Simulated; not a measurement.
## How RbCl absorbs and reflects light

Wanted: where RbCl starts to absorb, how strongly, and its refractive index. The cell comes from an older database entry, whose edges can differ from later determinations, mostly by under a per cent.

Program: an electronic-structure code. Level of theory: DFT, PBE, plane-wave PAW, default files, scalar-relativistic, independent-particle optical response without local fields. Results are calculated unless marked as measured.

This is a report of a sequence of runs, with most program output left out.

The database entry behind the starting cell differs from later determinations by our own check (about 0.5 % short), so it need not match the best structure at ambient conditions.

### 1. The starting structure

It takes space group Fm-3m (No. 225, cubic). Conventional cell: a = 6.548 Å, b = 6.548 Å, c = 6.548 Å, α = 90.00°, β = 90.00°, γ = 90.00°. Nearest to Rb lie 6 Cl at 3.27 Å. Nearest to Cl lie 6 Rb at 3.27 Å. Farther neighbours and most contacts between anions are not listed.

### 2. Ground state and bands

First the ground state: is it a metal or has it a gap?

This step: DFT, PBE, plane-wave PAW, default files, scalar-relativistic, ground state.

input.yaml

```yaml
crystal:
  lattice:
    - [0.0, 3.274, 3.274]
    - [3.274, 0.0, 3.274]
    - [3.274, 3.274, 0.0]
  atoms:
    - { symbol: Rb, position: [0.0, 0.0, 0.0] }
    - { symbol: Cl, position: [0.5, 0.5, 0.5] }
kpoints:
  mp_grid: { grid: [6, 6, 6] }
  band_path:
    path:
      - [[0.0, 0.0, 0.0], [0.5, 0.0, 0.5], [0.5, 0.25, 0.75], [0.375, 0.375, 0.75], [0.0, 0.0, 0.0], [0.5, 0.5, 0.5], [0.625, 0.25, 0.625], [0.5, 0.25, 0.75], [0.5, 0.5, 0.5], [0.375, 0.375, 0.75]]
      - [[0.625, 0.25, 0.625], [0.5, 0.0, 0.5]]
    npoints: 6
scf:
  occupations: { method: fermi_dirac, width: 0.05 }
  n_extra_bands: 6
hamiltonian:
  xc: pbe
  pseudopotentials: { kind: paw }
output:
  forces: true
  stress: true
  populations: true
  write_bands: true
  write_density: true
  write_potential: true
  elf: true
  volumetric_format: npy
```

Command:

```bash
$ dft run input.yaml --threads 4 --pin off --max-ram 8192MiB --backend cpu --events-out ev --progress --plain --runs-dir out
```

Elapsed: 0.58 s, on 4 threads of Intel Xeon Platinum 8488C (Sapphire Rapids), shared host; peak memory 0.36 GiB.

Numbers from this step:

| Item | Value |
| --- | --- |
| free energy | -4350.7484 eV |
| Fermi energy | 3.705 eV |
| gap by band count | 5.050 eV |
| electrons | 16 |
| symmetry operations | 48 |
| pressure | 1.150 GPa |
| gap on the k-mesh | 5.050 eV |
| volume | 70.19 Å³ |
| gap on the path | 5.050 eV |
| least direct gap on the path | 5.050 eV |

There is a gap, 5.05 eV on the path, so no carriers' term is needed. The cell is left with a pressure of 1.2 GPa, as it stands unrelaxed at this level.

The electronic bands at the labelled points (eV, zero at the Fermi level; v1 is the highest filled band, c1 the lowest empty one):

| point | v4 | v3 | v2 | v1 | c1 | c2 | c3 | c4 |
| --- | --- | --- | --- | --- | --- | --- | --- | --- |
| Γ | -10.53 | -2.60 | -2.60 | -2.60 | 2.45 | 5.39 | 5.39 | 5.39 |
| halfway | -10.55 | -3.14 | -2.67 | -2.67 | 3.82 | 4.28 | 6.85 | 6.93 |
| X | -10.64 | -2.92 | -2.70 | -2.70 | 3.59 | 5.53 | 7.20 | 7.47 |
| halfway | -10.58 | -2.90 | -2.88 | -2.75 | 4.00 | 6.00 | 6.44 | 7.51 |
| W | -10.52 | -3.06 | -2.84 | -2.84 | 5.09 | 5.09 | 6.80 | 6.83 |
| halfway | -10.54 | -3.04 | -2.87 | -2.82 | 4.55 | 5.76 | 6.58 | 7.12 |
| K | -10.59 | -3.01 | -2.88 | -2.83 | 4.35 | 6.16 | 6.54 | 7.21 |
| halfway | -10.51 | -3.21 | -2.88 | -2.71 | 4.12 | 5.02 | 6.23 | 6.95 |
| Γ | -10.53 | -2.60 | -2.60 | -2.60 | 2.45 | 5.39 | 5.39 | 5.39 |
| halfway | -10.52 | -3.09 | -2.78 | -2.78 | 3.73 | 5.18 | 6.16 | 6.16 |
| L | -10.50 | -3.48 | -2.95 | -2.95 | 5.19 | 5.43 | 7.61 | 7.61 |
| halfway | -10.54 | -3.31 | -2.91 | -2.91 | 5.05 | 5.46 | 7.25 | 7.72 |
| U | -10.59 | -3.01 | -2.88 | -2.83 | 4.35 | 6.16 | 6.54 | 7.21 |
| halfway | -10.54 | -3.04 | -2.87 | -2.82 | 4.55 | 5.76 | 6.58 | 7.12 |
| W | -10.52 | -3.06 | -2.84 | -2.84 | 5.09 | 5.09 | 6.80 | 6.83 |
| halfway | -10.52 | -3.26 | -2.90 | -2.89 | 5.16 | 5.29 | 7.20 | 7.36 |
| L | -10.50 | -3.48 | -2.95 | -2.95 | 5.19 | 5.43 | 7.61 | 7.61 |
| halfway | -10.54 | -3.31 | -2.91 | -2.91 | 5.05 | 5.46 | 7.25 | 7.72 |
| K | -10.59 | -3.01 | -2.88 | -2.83 | 4.35 | 6.16 | 6.54 | 7.21 |
| jump to U | -10.59 | -3.01 | -2.88 | -2.83 | 4.35 | 6.16 | 6.54 | 7.21 |
| halfway | -10.63 | -2.91 | -2.80 | -2.74 | 3.80 | 5.80 | 6.82 | 7.66 |
| X | -10.64 | -2.92 | -2.70 | -2.70 | 3.59 | 5.53 | 7.20 | 7.47 |

ELF in the ac plane of the conventional cell at fractional y = 0.000, with atoms of Rb and Cl within 0.2 Å of it. It is the smooth field of the valence electrons, not physical close to the nuclei.

Values, 10 rows by 16 columns, each cell a mean:
```
0.58 0.82 0.74 0.20 0.20 0.71 0.85 0.75 0.70 0.84 0.81 0.42 0.09 0.54 0.84 0.66
0.63 0.54 0.28 0.05 0.10 0.43 0.66 0.74 0.75 0.70 0.55 0.21 0.03 0.17 0.47 0.61
0.22 0.19 0.12 0.04 0.01 0.04 0.09 0.14 0.15 0.12 0.06 0.02 0.02 0.08 0.17 0.21
0.83 0.80 0.67 0.29 0.04 0.26 0.65 0.77 0.78 0.72 0.44 0.09 0.13 0.54 0.77 0.83
0.56 0.81 0.83 0.44 0.10 0.59 0.85 0.55 0.39 0.77 0.77 0.23 0.21 0.73 0.86 0.68
0.70 0.84 0.81 0.42 0.09 0.54 0.84 0.66 0.58 0.82 0.74 0.20 0.20 0.71 0.85 0.75
0.75 0.70 0.55 0.21 0.03 0.17 0.47 0.61 0.63 0.54 0.28 0.05 0.10 0.43 0.66 0.74
0.15 0.12 0.06 0.02 0.02 0.08 0.17 0.21 0.22 0.19 0.12 0.04 0.01 0.04 0.09 0.14
0.78 0.72 0.44 0.09 0.13 0.54 0.77 0.83 0.83 0.80 0.67 0.29 0.04 0.26 0.65 0.77
0.39 0.77 0.77 0.23 0.21 0.73 0.86 0.68 0.56 0.81 0.83 0.44 0.10 0.59 0.85 0.55
```

Electrostatic potential energy in the ac plane of the conventional cell at fractional y = 0.000, with atoms of Rb and Cl within 0.2 Å of it. With pseudopotentials it is smooth inside the atoms' cores, unlike the true potential.

Ten even steps from '_' (-98 eV) to '@' (7 eV), each cell a mean:
```
__::##@@@@@@@@##++==++%%@@@@@@%%++__
==**%%@@@@@@@@%%##**##@@@@@@@@@@##++
%%%%@@@@@@@@@@@@@@@@@@@@@@@@@@@@@@%%
@@@@@@@@@@@@@@@@@@@@@@@@@@@@@@@@@@@@
@@@@@@@@@@@@@@@@@@@@@@@@@@@@@@@@@@@@
@@@@@@@@@@@@@@@@@@@@@@@@@@@@@@@@@@@@
%%@@@@@@@@@@@@%%####%%@@@@@@@@@@@@%%
++**@@@@@@@@%%**::..==%%@@@@@@@@##++
==++%%@@@@@@%%==____..##@@@@@@@@**==
==++%%@@@@@@%%++____::##@@@@@@@@##++
**##@@@@@@@@@@##++==**%%@@@@@@@@%%##
@@@@@@@@@@@@@@@@%%%%%%@@@@@@@@@@@@@@
@@@@@@@@@@@@@@@@@@@@@@@@@@@@@@@@@@@@
@@@@@@@@@@@@@@@@@@@@@@@@@@@@@@@@@@@@
@@@@@@@@@@@@@@@@@@@@@@@@@@@@@@@@@@@@
##%%@@@@@@@@@@@@%%%%@@@@@@@@@@@@%%##
..==%%@@@@@@@@##++++**@@@@@@@@%%**::
__..##@@@@@@@@**====++%%@@@@@@%%==__
```

### 3. Spectrum

The spectrum is a sum over vertical transitions between filled and empty bands at the fixed density, so many empty bands are needed.

This step: DFT, PBE, plane-wave PAW, default files, scalar-relativistic, independent-particle optical response without local fields.

input.yaml, the sections that differ from step 2:

```yaml
kpoints:
  mp_grid: { grid: [6, 6, 6] }
scf:
  occupations: { method: fixed }
output:
  optics:
    e_range: [0, 20]
    de: 0.05
    sigma: 0.1
    nscf_kmesh: { grid: [8, 8, 8] }
    bands: { spectra_wanted_up_to: 20 }
# crystal, hamiltonian: as in step 2
```

The job ended after 3.4 s (4 threads; peak memory 0.64 GiB).

Read-outs, printed or worked out from the files:

- electronic dielectric constant ε∞, mean over x, y and z (by symmetry where fewer were run): 2.604
- absorption onset, first axis (α over 10⁴ cm⁻¹, or the direct gap if that lies higher): 5.050 eV
- main peak of Im epsilon, first axis: 9.928 eV
- centre of weight of the strongest loss peak in the window: 11.58 eV
- least direct gap on the mesh: 5.050 eV
- bands summed: 36
- spectra valid up to: 28.21 eV
- program's estimate of the k-sum error in Im epsilon: 0.1 %
- electrons in the f-sum: 13.73

The Im ε, any direction has structure finer than the step of the table below, so its rows give means over 1 eV, whole bins alone (the curve runs from 0 to 20 eV). Peaks (eV: height): 8.0: 3.78, 9.9: 4.33, 15.3: 3.58, 17.8: 3.02, 19.9: 2.20.

Table of Im ε, any direction by photon energy; means over each step:

| photon energy (eV) | Im ε, any direction |
| --- | --- |
| 4 | 0 |
| 5 | 0.136 |
| 6 | 0.708 |
| 7 | 1.94 |
| 8 | 2.91 |
| 9 | 1.32 |
| 10 | 3.76 |
| 11 | 2.19 |
| 12 | 0.783 |
| 13 | 0.939 |
| 14 | 0.940 |
| 15 | 2.49 |
| 16 | 2.20 |
| 17 | 1.30 |
| 18 | 2.48 |
| 19 | 1.43 |

Re ε, any direction against photon energy:

photon energy (eV), Re ε, any direction and a bar from the least value:
```
      0.0       2.60 ####################
      0.5       2.61 ####################
      1.0       2.62 ####################
      1.5       2.64 ####################
      2.0       2.68 #####################
      2.5       2.72 #####################
      3.0       2.78 #####################
      3.5       2.87 ######################
      4.0       2.98 #######################
      4.5       3.15 ########################
      5.0       3.51 ##########################
      5.5       3.68 ###########################
      6.0       3.84 ############################
      6.5       4.21 ##############################
      7.0       3.94 ############################
      7.5       3.70 ###########################
      8.0       2.23 ##################
      8.5       1.43 #############
      9.0       2.69 #####################
      9.5       4.08 #############################
     10.0       1.76 ###############
     10.5       0.39 #######
     11.0      -0.46 ##
     11.5       0.15 #####
     12.0       0.82 #########
     12.5       1.28 ############
     13.0       1.41 #############
     13.5       1.59 ##############
     14.0       1.61 ##############
     14.5       2.36 ###################
     15.0       2.90 ######################
     15.5       1.00 ##########
     16.0      -0.28 ###
     16.5       0.40 #######
     17.0       1.15 ###########
     17.5       1.76 ###############
     18.0      -0.04 ####
     18.5      -0.06 ####
     19.0      -0.18 ###
     19.5       0.27 ######
     20.0      -0.73
```

Values under 1 per cm are given as 1. Table of absorption coefficient, any direction by photon energy:

| photon energy (eV) | absorption coefficient, any direction (1/cm) |
| --- | --- |
| 0.000 | 1 |
| 0.500 | 1 |
| 1.000 | 1 |
| 1.500 | 1 |
| 2.000 | 1 |
| 2.500 | 1 |
| 3.000 | 1 |
| 3.500 | 1 |
| 4.000 | 1 |
| 4.500 | 1 |
| 5.000 | 4049 |
| 5.500 | 63823 |
| 6.000 | 97965 |
| 6.500 | 2.1e5 |
| 7.000 | 3.4e5 |
| 7.500 | 4.8e5 |
| 8.000 | 8.4e5 |
| 8.500 | 5.7e5 |
| 9.000 | 2.2e5 |
| 9.500 | 5.5e5 |
| 10.000 | 1.2e6 |
| 10.500 | 1.3e6 |
| 11.000 | 1.3e6 |
| 11.500 | 7.6e5 |
| 12.000 | 3.9e5 |
| 12.500 | 4.9e5 |
| 13.000 | 4.6e5 |
| 13.500 | 5.5e5 |
| 14.000 | 4.3e5 |
| 14.500 | 4.8e5 |
| 15.000 | 1.1e6 |
| 15.500 | 1.8e6 |
| 16.000 | 1.8e6 |
| 16.500 | 1.1e6 |
| 17.000 | 8.0e5 |
| 17.500 | 1.3e6 |
| 18.000 | 2.1e6 |
| 18.500 | 1.8e6 |
| 19.000 | 1.6e6 |
| 19.500 | 1.5e6 |
| 20.000 | 2.4e6 |

The reflectivity at normal incidence, any direction has structure finer than the step of the table below, so its rows give means over 1 eV, whole bins alone (the curve runs from 0 to 20 eV). Peaks (eV: height): 8.1: 19.5, 10.9: 26.7, 15.7: 24.9, 18.2: 24.2, 18.8: 26.7.

Table of reflectivity at normal incidence, any direction by photon energy; means over each step:

photon energy (eV), reflectivity at normal incidence, any direction (%) and a bar from the least value:
```
        1        5.6 ###
        2        5.8 ###
        3        6.3 ####
        4        7.1 #####
        5        9.1 ########
        6       11.3 ############
        7       13.9 ################
        8       15.8 ###################
        9        8.7 ########
       10       20.8 ############################
       11       22.3 ##############################
       12        4.9 ##
       13        4.0 
       14        4.7 #
       15       14.0 ################
       16       20.1 ###########################
       17        7.3 #####
       18       20.4 ###########################
       19       20.0 ##########################
```

The loss function −Im 1/ε at q → 0, any direction by energy loss; read off at these points:

energy loss (eV), loss function −Im 1/ε at q → 0, any direction and a bar:
```
      4.5       0.00 
      5.0       0.00 
      5.5       0.03 #
      6.0       0.04 #
      6.5       0.07 ##
      7.0       0.10 ###
      7.5       0.13 ####
      8.0       0.20 ######
      8.5       0.34 ##########
      9.0       0.10 ###
      9.5       0.11 ###
     10.0       0.20 ######
     10.5       0.29 #########
     11.0       0.45 ##############
     11.5       1.00 ##############################
     12.0       0.59 ##################
     12.5       0.37 ###########
     13.0       0.32 ##########
     13.5       0.29 #########
     14.0       0.25 #######
     14.5       0.16 #####
     15.0       0.17 #####
     15.5       0.26 ########
     16.0       0.47 ##############
     16.5       0.74 ######################
     17.0       0.43 #############
     17.5       0.27 ########
     18.0       0.38 ###########
     18.5       0.53 ################
     19.0       0.83 #########################
     19.5       0.69 #####################
     20.0       0.45 #############
```

From ε follow the optical constants at some laser and lamp lines:

| wavelength (nm) | n | k | R (%) | 1/α |
| --- | --- | --- | --- | --- |
| 1550 | 1.62 | 0.000 | 5.6 | over 1 mm |
| 800 | 1.63 | 0.000 | 5.7 | over 1 mm |
| 633 | 1.64 | 0.000 | 5.8 | over 1 mm |
| 532 | 1.64 | 0.000 | 5.9 | over 1 mm |
| 405 | 1.67 | 0.000 | 6.3 | over 1 mm |
| 365 | 1.69 | 0.000 | 6.5 | over 1 mm |
| 248 | 1.87 | 0.008 | 9.2 | 2.5 µm |

A film 1 µm thick would pass 89 % of daylight and look colourless in transmission (x = 0.313, y = 0.330).

The f-sum over the summed bands holds 13.7 of the cell's 16 electrons outside the frozen cores, 4 of which lie in bands more than 12 eV below the Fermi level, whose transitions come at higher energies. Up to 20 eV the strength has a mean oscillator energy of 11.9 eV, close to the main peak.

### 4. Static response with local fields

A static field by perturbation theory: the induced potential is included, and the Born charges come with it.

This step: DFT, PBE, plane-wave PAW, default files, scalar-relativistic, static field response by perturbation theory with local fields.

input.yaml, the sections that differ from step 3:

```yaml
dielectric: {}
# crystal, kpoints, scf, hamiltonian: as in step 3
# output: removed
```

Run time: 1.5 s. Hardware: 4 threads; peak memory 0.43 GiB; 5 s of CPU time.

Numbers from this step:

* electronic dielectric constant ε∞, mean over x, y and z (by symmetry where fewer were run): 2.353

ε∞ with local fields:

```
2.35 0.00 0.00
0.00 2.35 0.00
0.00 0.00 2.35
```

Diagonal elements. Born, by row:

| atom | Z*xx (e) | Z*yy (e) | Z*zz (e) |
| --- | --- | --- | --- |
| Rb1 | 1.165 | 1.165 | 1.165 |
| Cl2 | -1.165 | -1.165 | -1.165 |

Mean Born charges are Rb +1.16 and Cl -1.16, against formal valences of +1 and -1. The largest lies a little above its ionic value.

### 5. Summary of results

| Property | Result |
| --- | --- |
| gap on the path | 5.05 eV |
| least direct gap on the path | 5.05 eV |
| electronic dielectric constant ε∞, mean over x, y and z (by symmetry where fewer were run) (independent particles) | 2.60 |
| absorption onset, first axis (α over 10⁴ cm⁻¹, or the direct gap if that lies higher) | 5.05 eV |
| main peak of Im epsilon, first axis | 9.93 eV |
| centre of weight of the strongest loss peak in the window, first axis | 11.6 eV |
| electronic dielectric constant ε∞, mean over x, y and z (by symmetry where fewer were run) (static response with local fields) | 2.35 |

At this level (PBE, independent particles) RbCl has ε∞ = 2.60 (2.35 with local fields) and n = 1.62 at 1550 nm; absorption sets in near 5.1 eV, and Im ε peaks at 9.9 eV. The gap on the path is direct, 5.05 eV. Absorption passes 10⁴ cm⁻¹ from the direct gap on, 5.05 eV, in the ultraviolet, so the visible is passed. The strongest loss structure up to 20 eV has its centre of weight at 11.6 eV; a free-electron gas of the 13.7 electrons in the f-sum would put its plasmon at 16.4 eV. Distinct maxima of Im ε, read by a parabola through the highest points, lie at 7.99 eV (3.8), 9.93 eV (4.3), 15.36 eV (3.6) and 17.82 eV (3.0). The f-sum over the summed bands holds 13.7 of the cell's 16 electrons outside the frozen cores, 4 of which lie in bands more than 12 eV below the Fermi level, whose transitions come at higher energies. Up to 20 eV the strength has a mean oscillator energy of 11.9 eV, close to the main peak. A film 1 µm thick would pass 89 % of daylight and look colourless in transmission (x = 0.313, y = 0.330). With local fields and the functional's kernel the static response is 2.35 against 2.60 for independent particles (-10 %). In the base spectrum excitons and phonon-assisted transitions are missing, and so are local fields; PBE gaps are as a rule too small, which pulls the onset down and ε∞ up. In the base run ε includes the program's bounded estimate of what the bands above those summed add.

[Logs are printed without paths, hosts, clocks, repeated set-up lines and the standing remarks that a program may print on its own settings, such as how far it seeks lower states.]

[Hosts, paths, dates, database ids (printed as entryN), source tags and the programs' standing remarks are cut or masked in the printed files.]
